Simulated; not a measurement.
# Bands, cutoff and cost in G0W0 for MgSiP2 (I-42d), part 2 of 2

How do accuracy and time trade against each other in G0W0 on MgSiP2 (I-42d)?

G0W0 on LDA, plane waves, PAW; PAW set soft_1. Known limits of the many-body steps: not at the basis limit.

So far. Step 4 (982 empty bands, screening to 190 eV): Against the run with 4×4×4 mesh, 456 empty bands, screening to 114 eV, PAW set soft_1 files, the gap moves by +0.09 eV.

## (5) Changing the frequency model: 4×4×4 mesh, 456 empty bands, screening to 114 eV, plasmon pole, PAW set soft_1 files

A plasmon pole stands in for the full frequency dependence of the screening; this run shows what that costs in accuracy. Bands and cutoff differ from the step before, so it is read against an earlier run that matches them.

File input.yaml:

```yaml
crystal:
  lattice:
    - [-2.8605, 2.8605, 5.0475]
    - [2.8605, -2.8605, 5.0475]
    - [2.8605, 2.8605, -5.0475]
  atoms:
    - { symbol: Mg, position: [0.5, 0.5, 0.0] }
    - { symbol: Mg, position: [0.25, 0.75, 0.5] }
    - { symbol: Si, position: [0.0, 0.0, 0.0] }
    - { symbol: Si, position: [0.75, 0.25, 0.5] }
    - { symbol: P, position: [0.375, 0.3328759086, 0.4578759086] }
    - { symbol: P, position: [0.6671240914, 0.125, 1.0421240914] }
    - { symbol: P, position: [0.875, 0.9171240914, 0.5421240914] }
    - { symbol: P, position: [0.0828759086, 0.625, -0.0421240914] }
kpoints:
  mp_grid: { grid: [4, 4, 4] }
hamiltonian:
  xc: lda
  pseudopotentials: { kind: paw, paw: { folder: soft_1 }, xc_functional: pbe }
scf:
  occupations: { method: fixed }
gw:
  n_empty_bands: 456
  ecut_chi: 114
  qp_bands: [v2, c2]
  qp_kpoints: band_edges
  screening: { model: godby_needs }
```

The run is started by

```console
$ dft run input.yaml --threads 24 --pin off --max-ram 110592MiB --backend cuda --events-out ev --progress --plain --runs-dir out --devices 1 --max-vram 157GiB
```

Numbers of over 12 decimals in the logs are rounded to 6 here.

Log:

```text
GPUs: using 1 of 1 available (devices: 1).
[...]
Crystal: 8 atoms, lattice volume = 165.204 Å³
Basis set: ecut = 420 eV, 3249 PW (Γ)
Bands: 32, of which v1, the nominal top of the filled ones, is band 24 counted from 1 (23 counted from 0)
Symmetry: 8 space group operations
[...]
k-points: 13 of 64 (time reversal used)
[...]
1    26      8.2657    -8.3551    -4.2195   -13.0940  0.7703     8.7874     8.7851  root
[...]
12    23      4.6180   -15.1318     1.6706   -12.9803  0.7578     4.1354     4.1372  root
    12    24      4.6180   -15.1318     1.6706   -12.9803  0.7578     4.1354     4.1372  root
    12    25      7.0495    -6.0666    -3.7086   -10.0697  0.7890     7.3448     7.3442  root
    12    26      7.0495    -6.0666    -3.7086   -10.0697  0.7890     7.3448     7.3442  root
[key lines of the parts left out:]
SCF converged after 8 iterations
Free energy (F): -7927.767105 eV
Fermi energy:    5.225601 eV
```

Wall time 8.6 s (1 × NVIDIA GB200 with 24 threads of Arm Neoverse V2, shared host); peak memory 2.9 GiB.

Numbers from this step:

- bands summed: 480
- plasmon-pole fit frequency: 20.02 eV
- RPA ε∞ on this mesh (eigenvalues): 8.489, 8.489, 8.703
- plane waves in the screening matrix: 437
- G0W0 gap on the mesh: 1.802 eV
- k of the valence top: 0, 0, 0
- k of the conduction bottom: 0, 0, 0
- starting gap on the mesh: 1.153 eV
- least direct G0W0 gap on the computed points: 1.802 eV

Against the run with 4×4×4 mesh, 456 empty bands, screening to 114 eV, PAW set soft_1 files, the gap moves by −0.04 eV.

## (6) Changing the files: 4×4×4 mesh, 456 empty bands, screening to 114 eV, hard PAW files

Other atomic data (hard PAW) test the pseudisation: the cutoff goes from 420 to 620 eV, with the same valence electrons.

This step: G0W0 on LDA, plane waves, PAW.

Edit input.yaml of step 5 so:

```diff
@@ -18,3 +18,3 @@
   xc: lda
-  pseudopotentials: { kind: paw, paw: { folder: soft_1 }, xc_functional: pbe }
+  pseudopotentials: { kind: paw, source: dft }
 scf:
@@ -26,2 +26,2 @@
   qp_kpoints: band_edges
-  screening: { model: godby_needs }
+  screening: { model: contour_deformation }
```

Log:

```text
GPUs: using 1 of 1 available (devices: 1).
[...]
Crystal: 8 atoms, lattice volume = 165.204 Å³
Basis set: ecut = 620 eV, 5753 PW (Γ)
Bands: 32, of which v1, the nominal top of the filled ones, is band 24 counted from 1 (23 counted from 0)
Symmetry: 8 space group operations
[...]
k-points: 13 of 64 (time reversal used)
[...]
1    26      8.2758    -8.3431    -4.2546   -13.0835  0.7559     8.7654     8.7616  root
[...]
12    23      4.6268   -15.1272     1.6636   -12.9793  0.7409     4.1386     4.1425  root
    12    24      4.6268   -15.1272     1.6636   -12.9793  0.7409     4.1386     4.1425  root
    12    25      7.0591    -6.0465    -3.7177   -10.0588  0.7795     7.3548     7.3538  root
    12    26      7.0591    -6.0465    -3.7177   -10.0588  0.7795     7.3548     7.3538  root
[key lines of the parts left out:]
SCF converged after 8 iterations
Free energy (F): -7927.711130 eV
Fermi energy:    5.233468 eV
```

The job ended after 9.7 s (1 × NVIDIA GB200 with 24 threads; peak memory 2.6 GiB; 33 s of CPU time).

Numbers from this step:

- bands summed: 480
- RPA ε∞ on this mesh (eigenvalues): 8.485, 8.485, 8.699
- plane waves in the screening matrix: 437
- G0W0 gap on the mesh: 1.830 eV
- k of the valence top: 0, 0, 0
- k of the conduction bottom: 0, 0, 0
- starting gap on the mesh: 1.155 eV
- least direct G0W0 gap on the computed points: 1.830 eV

Against the run with 4×4×4 mesh, 456 empty bands, screening to 114 eV, PAW set soft_1 files, the gap moves by −0.011 eV.

## (7) The runs together

Times are wall times on 1 × NVIDIA GB200 with 24 threads of Arm Neoverse V2, shared host, good to a factor of about two.

| mesh | files | frequency | bands summed | cutoff (eV) | start (eV) | G0W0 (eV) | time | host memory (GiB) |
| --- | --- | --- | --- | --- | --- | --- | --- | --- |
| 4×4×4 | PAW set soft_1 | contour deformation | 185 | 57 | 1.153 | 1.640 | 3.6 s | 1.4 |
| 4×4×4 | PAW set soft_1 | contour deformation | 480 | 114 | 1.153 | 1.841 | 7.6 s | 2.2 |
| 4×4×4 | PAW set soft_1 | contour deformation | 1006 | 190 | 1.153 | 1.930 | 27 s | 3.8 |
| 4×4×4 | PAW set soft_1 | plasmon pole | 480 | 114 | 1.153 | 1.802 | 8.6 s | 2.9 |
| 4×4×4 | hard PAW | contour deformation | 480 | 114 | 1.155 | 1.830 | 9.7 s | 2.6 |

How the two edges are built up, in eV (the quasiparticle level is the starting level plus Σx plus Σc less Vxc):

| run | edge | start | Σx | Σc | Vxc | Z | QP |
| --- | --- | --- | --- | --- | --- | --- | --- |
| 185 bands | valence top | 5.23 | -15.44 | 1.61 | -13.78 | 0.76 | 5.17 |
| 185 bands | conduction bottom | 6.38 | -5.51 | -3.43 | -9.37 | 0.78 | 6.81 |
| 480 bands | valence top | 5.23 | -15.44 | 1.25 | -13.78 | 0.75 | 4.81 |
| 480 bands | conduction bottom | 6.38 | -5.51 | -3.59 | -9.37 | 0.78 | 6.65 |
| 1006 bands | valence top | 5.23 | -15.44 | 1.10 | -13.78 | 0.75 | 4.67 |
| 1006 bands | conduction bottom | 6.38 | -5.51 | -3.64 | -9.37 | 0.78 | 6.60 |

## (8) Summary of results

```yaml
185_bands_57_ev: 1.640 eV
480_bands_114_ev: 1.841 eV
1006_bands_190_ev: 1.930 eV
estimated_limit_in_bands_and_cutoff: 2.01 eV
mesh_and_start: 4×4×4, LDA
```

**Reading.** A line in one over the bands through the two highest rungs gives 2.01 eV, +0.08 eV from the top rung; the pair below gives 1.97 eV, so the estimate is still climbing. The rungs stand 0.37 eV (185 bands), 0.17 eV (480 bands) and 0.08 eV (1006 bands) from it. From 185 to 1006 bands the gap moves by +0.29 eV while the time grows 7.5-fold. Σc changes by −0.50 eV at the valence top and −0.22 eV at the conduction bottom, so the valence edge carries most of the change. The plasmon-pole model gives −0.04 eV against contour deformation, 6 % of the correction, and saved no time in this program. Hard PAW files move the gap by −0.01 eV at equal bands and cutoff, +0.001 eV of it in the start. The cheapest rung within 0.1 eV of this estimate is that with 1006 bands (27 s).

[Paths, hosts, dates, memory and timing lines, banners, echoed tables and standing remarks are left out of the program output.]

[Logs are printed without paths, hosts, clocks, repeated set-up lines and the standing remarks that a program may print on its own settings, such as how far it seeks lower states.]

[Runs of the session that timed out or met a known fault of the program may be left out.]

[Cells called generated may have been cut or substituted from an entry of the Crystallography Open Database or the Materials Project.]

[Hosts, paths, dates, database ids (printed as entryN), source tags and the programs' standing remarks are cut or masked in the printed files.]
